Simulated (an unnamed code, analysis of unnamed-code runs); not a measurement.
# C_N (0) in a 72-atom cell of AlN (P6_3mc), part 2 of 2

One charge state (0) of a substitutional impurity in AlN (P6_3mc), run in a cell of 72 host atoms with 1 N taken out and 1 C put in.

unnamed code; plane-wave PAW DFT, LDA; relaxation and single points of a defect supercell.

So far: The starting structure; Geometry, LDA.

## (3) Single point

Level of this step: plane-wave PAW DFT, LDA; single point of a neutral defect supercell on the structure relaxed with LDA (unnamed code).

This run also reports how far each state near the gap is spread, and the spin density at the nuclei.

The input, q0_M1.point/input.yaml:

```yaml
crystal:
  checkpoint: "../q0_M1.relax_smeared.run"
  host: checkpoint
basis:
  ecutwfc: 420
  xc_grid: 2
hamiltonian:
  xc: lda
kpoints:
  mp_grid: { grid: [1, 1, 1] }
magnetization:
  spin_polarized: true
  initial_magnetization: 1
  spin_locking: { lock_magnetization: hard }
scf:
  occupations: { method: fermi_dirac, width: 0.01 }
  max_iter: 80
output:
  forces: true
  eigenvalues: true
  charged_corrections:
    epsilon: [4.5, 4.5, 4.73]
    static_epsilon: [8.21, 8.21, 9.77]
    defect_position: [0.222222, 0.444444, 0.4395]
  eigenstates: { localisation: true }
  populations: true
  efg: {}
  band_densities: [{ bands: [v1, v1] }, { bands: [c1, c1] }]
  write_density: true
  write_potential: true
  volumetric_format: npy
  elf: true
checkpoint:
  write: "../q0_M1.point.run"
  compress: false
  write_wavefunctions: false
  write_every: 100000
```

Launch:

```
> dft run input.yaml --threads 4 --pin off --max-ram 7536MiB --backend cpu --events-out ev --progress --plain --runs-dir out
```

Numbers of over 12 decimals in the logs are rounded to 6 here.

What it wrote:

```text
[...]
crystal.checkpoint: the structure is that of <dir>, a `relax` run, at its step 11: its result, under lda at a charge of 0 e; 72 atoms read, 1 with a starting moment; this run starts in the magnetic order that was found there; [...]
[...]
Crystal: 72 atoms, lattice volume = 735.172 Å³
Basis set: ecut = 420 eV, 14445 PW (Γ), exchange–correlation on 128×128×144 points (8 copies of the dense FFT grid, shifted against one another)
Bands: 216, of which v1, the nominal top of the filled ones, is band 144 counted from 1 (143 counted from 0)
Symmetry: 1 space group operations
[...]
k-points: 1
[...]
Starting moments: Σ|m| = 1 μB on 1 of 72 sites
[...]
SCF iter   1: F=—  HF=-31952.789509 eV  |F-HF|=—  |Δ(HF+E_count)|=         —  Δρ=6.99e-2 (↑6.95e-2 ↓6.99e-2)  dr2=1.78e2  dr2_m=2.46e-1  M=1.000 μB ∫|m|=1.145 μB  β_m=0.30  ethr=3.10e-3  ⟨swp⟩=6.0  Hψ=1916  notcnv=0  defer=18
[...]
SCF iter  13: F=-31895.328120 eV  HF=-31895.328120 eV  |F-HF|=1.34e-9  |Δ(HF+E_count)|=  2.55e-10  Δρ=2.96e-7 (↑2.63e-7 ↓2.96e-7)  dr2=1.94e-9  dr2_m=7.96e-11  M=1.000 μB ∫|m|=1.086 μB  ethr=4.29e-12  ⟨swp⟩=6.0  Hψ=1654  notcnv=0
SCF 1 converged in 13 iterations: F = -31895.328120 eV  dr2 = 1.94e-9
[...]
SCF converged after 13 iterations
[...]
Magnetization: 1.0000 μB (144.0000 up, 143.0000 down)
Absolute magnetization: 1.0891 μB (∫|ρ↑−ρ↓|, with the PAW one-centre terms)
[...]
Per-site moments (μB) at R_I (Å): [(-0.000119953, 0.772832), (0.013457, 0.771840), (0.041485, 0.772949), [... 69 left out ...]
Free energy (F): -31895.328120 eV
[...]
Internal energy: -31895.328112 eV  (E = F + TS)
E sigma→0 (E₀):  -31895.328116 eV
Entropy (-TS):   -0.000008 eV (-0.000 meV/atom)
Fermi energy:    7.724973 (↑ 9.513603, ↓ 7.724973) eV
[...]
--- Forces (eV/Å), atoms counted from 1 ---
  atom   1  Al    -0.00090045     0.00038773     0.00065396
  atom   2  Al    -0.00165306     0.00056640     0.00043711
  atom   3  N      0.00007175     0.00057618     0.00001586
  [... 5 atoms left out ...]
  atom   9  Al     0.00074101     0.00052465     0.00023317
  atom  10  Al    -0.00026231     0.00034365    -0.00018678
  [... 1 atom left out ...]
  atom  12  C      0.00128142    -0.00161619    -0.00130656
  atom  13  Al     0.00024899     0.00096459     0.00096621
  [... 1 atom left out ...]
  atom  15  N      0.00018455    -0.00058266    -0.00021449
  [... 4 atoms left out ...]
  atom  20  N     -0.00008182    -0.00057690    -0.00004020
  [... 13 atoms left out ...]
  atom  34  Al    -0.00062278     0.00108653    -0.00021793
  [... 4 atoms left out ...]
  atom  39  N     -0.00013232    -0.00059947    -0.00008886
  [... 33 atoms left out ...]
  max |Σ_I F_I| component: 4.81e-6 eV/Å
--- PAW observables at the nuclei: V_zz in 10²¹ V/m², potentials from the cell's mean, atoms counted from 1 ---
  [... 2 lines on atoms farther from the defect left out ...]
  atom   2  Al V_zz =    +0.361801   η = 0.2511   by run symmetry: allowed
            electrostatic potential = -1232.032808 V   contact ρ = 9981.974350 e/Å³   contact ρ_s (e/Å³): all electrons +0.114072, valence +0.137155
  atom   3  N  V_zz =    +0.720480   η = 0.7442   by run symmetry: allowed
[...]
atom   9  Al V_zz =    +0.667876   η = 0.0120   by run symmetry: allowed
[...]
atom  10  Al V_zz =    +1.240539   η = 0.9048   by run symmetry: allowed
[...]
atom  12  C  V_zz =    +5.018916   η = 0.1592   by run symmetry: allowed
[...]
atom  13  Al V_zz =    +1.151394   η = 0.1700   by run symmetry: allowed
[...]
atom  15  N  V_zz =    +0.432177   η = 0.3887   by run symmetry: allowed
[...]
atom  20  N  V_zz =    -0.570570   η = 0.8972   by run symmetry: allowed
[...]
atom  34  Al V_zz =    +1.228100   η = 0.9048   by run symmetry: allowed
[...]
atom  39  N  V_zz =    +0.433153   η = 0.4049   by run symmetry: allowed
[...]
--- Band table (eV) ---
[...]
--- Löwdin populations: 72 sites ---
  site symbol       q [e]    m [muB]
     0     Al      1.9027    -0.0020
     1     Al      1.9398     0.0226
     2      N      6.0064     0.0568
  [... 5 atoms left out ...]
     8     Al      1.9519    -0.0040
     9     Al      1.9471     0.0057
  [... 1 atom left out ...]
    11      C      5.0428     0.5789
    12     Al      1.9003    -0.0017
  [... 1 atom left out ...]
    14      N      6.0211     0.0208
  [... 4 atoms left out ...]
    19      N      6.0009     0.0681
  [... 13 atoms left out ...]
    33     Al      1.9469     0.0062
  [... 4 atoms left out ...]
    38      N      6.0209     0.0212
  [... 33 atoms left out ...]
  spilling = 0.008241 (of n_electrons = 287.000000)
--- Band densities, each state counted as filled ---
  window                                       electrons  max residual (eV)  cut levels
  bands: [v1, v1]                    1.000000 + 1.000000             1.1e-4           0
  bands: [c1, c1]                    1.000000 + 1.000000             2.9e-4           0
```

Wall time 11 s (4 threads of Intel Xeon 6975P-C (Granite Rapids), shared host); peak memory 1.2 GiB; 42 s of CPU time.

Reading the cycles: dr2 is the Hartree energy of the density residual (eV), the measure of convergence; HF is the Harris–Foulkes estimate of the energy, which meets the free energy F at convergence.

States next to the filling edge at the first k-point, on the run's own zero (eigenstates.tsv). The participation number counts the atoms that a state is spread over, of 72; bands count from 0.

```csv
spin,band,energy (eV),occupation,participation,largest share on,share
down,137,6.590,1.00,31.6,N3,0.05
down,138,6.840,1.00,37.0,N32,0.05
down,139,6.850,1.00,37.1,N43,0.05
down,140,6.961,1.00,32.9,C12,0.09
down,141,7.564,1.00,7.1,C12,0.35
down,142,7.623,1.00,5.0,C12,0.41
down,143,7.827,0.00,4.6,C12,0.44
down,144,11.619,0.00,70.2,N68,0.02
down,145,12.031,0.00,67.5,Al58,0.02
down,146,12.034,0.00,67.4,Al2,0.02
down,147,12.967,0.00,47.4,Al18,0.04
up,138,6.818,1.00,34.1,N32,0.05
up,139,6.827,1.00,35.9,N32,0.05
up,140,6.884,1.00,22.5,C12,0.16
up,141,7.205,1.00,7.3,C12,0.33
up,142,7.407,1.00,10.8,C12,0.27
up,143,7.418,1.00,5.6,C12,0.39
up,144,11.606,0.00,70.3,N68,0.02
up,145,12.026,0.00,67.4,Al2,0.02
up,146,12.028,0.00,67.5,Al58,0.02
up,147,12.958,0.00,48.5,Al18,0.05
up,148,12.962,0.00,50.8,Al58,0.05
```

Under LDA at the zone centre alone, the highest filled state is spin down, spread over 5 of 72 atoms, and the lowest empty one, 0.20 eV above it, is spin down, spread over 5 of 72 atoms.

Valence electrons by atom (Löwdin), nearest atoms first, with the excess over far atoms of the same element, which can also hold differences between inequivalent host sites (the log counts sites from 0):

```csv
atom,distance from the centre (Å),electrons,excess
C12,0.01,5.043,-
Al10,1.92,1.947,0.041
Al34,1.93,1.947,0.040
Al2,1.94,1.940,0.033
Al9,1.95,1.952,0.045
Al13,3.02,1.900,-0.006
N3,3.05,6.006,-0.021
N15,3.07,6.021,-0.006
```

The largest moments in the atoms' spheres: C12 0.34, N44 0.05, N20 0.05, N52 0.05, N4 0.04, N3 0.04 μB.

Isotropic hyperfine couplings from the contact spin densities (Fermi contact term with core polarisation, no dipolar part), the largest:

```csv
atom,isotope,distance from the centre (Å),contact spin density (e/Å³),A (MHz)
Al2,27Al,1.94,0.114,19.7
Al9,27Al,1.95,-0.0740,-12.8
C12,13C,0.01,0.0566,9.4
Al66,27Al,4.75,-0.0401,-6.9
Al18,27Al,4.75,-0.0396,-6.8
Al10,27Al,1.92,-0.0225,-3.9
Al34,27Al,1.93,-0.0193,-3.3
Al42,27Al,3.59,-0.0178,-3.1
Al49,27Al,3.61,-0.0167,-2.9
Al1,27Al,3.61,-0.0166,-2.9
```

Spin density in the ac plane at fractional y = 0.444, through the centre, with atoms of Al and C and N within 0.45 Å of it.

Ten even steps from '_' (0.00 e/Å³) to '@' (0.15 e/Å³), each cell a mean:
```
____________________________________________________
____________________________________________________
____________________________________________________
____________________________________________________
____________________________________________________
____________________________________________________
____________________________________________________
____________________________________________________
____________________________________________________
____________________________________________________
____________________________________________________
__________::::..____________________________________
________..****..____________________________________
________..@@@@..____________________________________
________..==--..____________________________________
__________....______________________________________
____________________________________________________
____________________________________________________
____________________________________________________
____________________________________________________
____________________________________________________
____________________________________________________
____________________________________________________
____________________________________________________
```
Columns run along a (9.3 Å), rows up along c (9.9 Å). Atoms in or near the plane, at fractional coordinates: Al at (0.23, 0.24), C at (0.22, 0.44), Al at (0.22, 0.75), N at (0.22, 0.94), Al at (0.56, 0.25), N at (0.56, 0.44), Al at (0.56, 0.75), N at (0.56, 0.94), Al at (0.89, 0.25), N at (0.88, 0.44), Al at (0.89, 0.75), N at (0.89, 0.94).

Valence density in the ac plane at fractional y = 0.444, through the centre, with atoms of Al and C and N within 0.45 Å of it. It is the smooth field of the valence electrons, not physical close to the nuclei.

Ten even steps from '_' (0.1 e/Å³) to '@' (3.5 e/Å³), each cell a mean:
```
______..==%%%%==..______::++%%##--..____..--##%%**::
______..++@@@@++..______::**@@@@==..____..--%%@@##::
________::++++--..______..--++==::________..==++--..
__________......__________......____________......__
____________________________________________________
____________________________________________________
......____________......____________......__________
......____________......____________....____________
____________________________________________________
____________________________________________________
____________________________________________________
________..::::..__________..::::..________..::::::..
______..--====--..______..++%%%%--..____..--##%%**::
______..--++++--..______::**@@@@==..____..==@@@@##::
________::----::..______..--++++::________::==++--..
________........__________......____________......__
____________________________________________________
____________________________________________________
__....______________....____________....____________
......____________......____________....____________
____________________________________________________
____________________________________________________
____________________________________________________
________..::::..__________..::::..________..::::::..
```
Columns run along a (9.3 Å), rows up along c (9.9 Å). Atoms in or near the plane, at fractional coordinates: Al at (0.23, 0.24), C at (0.22, 0.44), Al at (0.22, 0.75), N at (0.22, 0.94), Al at (0.56, 0.25), N at (0.56, 0.44), Al at (0.56, 0.75), N at (0.56, 0.94), Al at (0.89, 0.25), N at (0.88, 0.44), Al at (0.89, 0.75), N at (0.89, 0.94).

Electrostatic potential energy in the ac plane at fractional y = 0.444, through the centre, with atoms of Al and C and N within 0.45 Å of it. With pseudopotentials it is smooth inside the atoms' cores, unlike the true potential.

Ten even steps from '0' (-41 eV) to '9' (11 eV), each cell a mean:
```
87886005887883016887871038
99994003899982006999960018
99998437999997348999985369
99998778999998778999998789
99986666899976667899976667
99976886799977886899867876
99976776799976776899867866
99987667899987667999986668
99999889999999889999998899
99999999999999999999999999
88899999988899999988999999
77799889987788789877898789
87886005887884016887861038
99995004999983005999960028
99998447999997348999985369
99999888999998779999998789
99987667899976667899976667
99976886799967886899867876
99976886799976876899867866
99987667899987667999976668
99999889999999889999998899
99999999999999999999999999
98899999988999999988999999
87789889987898789877898789
```
Columns run along a (9.3 Å; values clipped at the 3rd and 97th percentile), rows up along c (9.9 Å). Atoms in or near the plane, at fractional coordinates: Al at (0.23, 0.24), C at (0.22, 0.44), Al at (0.22, 0.75), N at (0.22, 0.94), Al at (0.56, 0.25), N at (0.56, 0.44), Al at (0.56, 0.75), N at (0.56, 0.94), Al at (0.89, 0.25), N at (0.88, 0.44), Al at (0.89, 0.75), N at (0.89, 0.94).

From the caveats of place-levels on the LDA run of this state at the zone centre alone, each cut to its opening words:

- charge 0 (1 μB): its only k-point is the zone centre, where a defect's energies can be off by tenths of an eV or more
- charge 0 (1 μB): it set out from the moments of a save, which an earlier run chose

## (4) What came out

| Quantity | Value |
| --- | --- |
| charge | 0 |
| total moment | 1.00 μB, locked in the input |
| energy gained in the first finished relaxation of this state as set up | 2.15 eV, from the randomly displaced start |
| largest displacement from the ideal sites | 0.08 Å |
| neighbours of C12 | Al 1.92, Al 1.92, Al 1.94, Al 1.95, Al 3.03, N 3.04, N 3.08, N 3.08, N 3.08, N 3.08, N 3.09, N 3.09, N 3.10, N 3.10 Å |
| move of C12 off its site | 0.01 Å |
| highest filled state at the first k-point | spin down, spread over 5 of 72 atoms |
| lowest empty state at the first k-point | 0.20 eV above it, spin down, spread over 5 of 72 atoms |
| largest moment in an atom's sphere | 0.34 μB on C12 |
| largest contact hyperfine coupling | 19.7 MHz (27Al, Al2) |

**Reading.** At charge 0 the cell relaxes by 2.15 eV from its start (a figure that depends in part on that start) in its first finished relaxation; after the last one (LDA) atoms stand up to 0.08 Å from the ideal sites; at the first k-point the highest filled state is spread over 5 of 72 atoms and the lowest empty one lies 0.20 eV above it. place-levels (LDA) holds charge 0 at 1 μB, and puts (0/−1) at 1.01 eV above the valence top, with a gap of 4.40 eV. The energy fell by 2.155 eV from the randomly displaced start; against the sites as typed, Al9 ends farthest off, by 0.08 Å, once the mean shift is taken out. What this leaves open: sampling at the zone centre alone can move energies of charged and open-shell states by tenths of an eV or more in cells of this size; LDA makes the gap too small and tends to spread out bound carriers.

[Logs are printed without paths, hosts, clocks, repeated set-up lines and the standing remarks that a program may print on its own settings, such as how far it seeks lower states.]

[Hosts, paths, dates, database ids (printed as entryN), source tags and the programs' standing remarks are cut or masked in the printed files.]

[A defect's name tells the site on which it was built; relaxed atoms can leave that site.]

[For some hosts the program warned that the k-mesh of the response run may be too coarse for force constants and the static dielectric constant; such warnings are not shown here.]
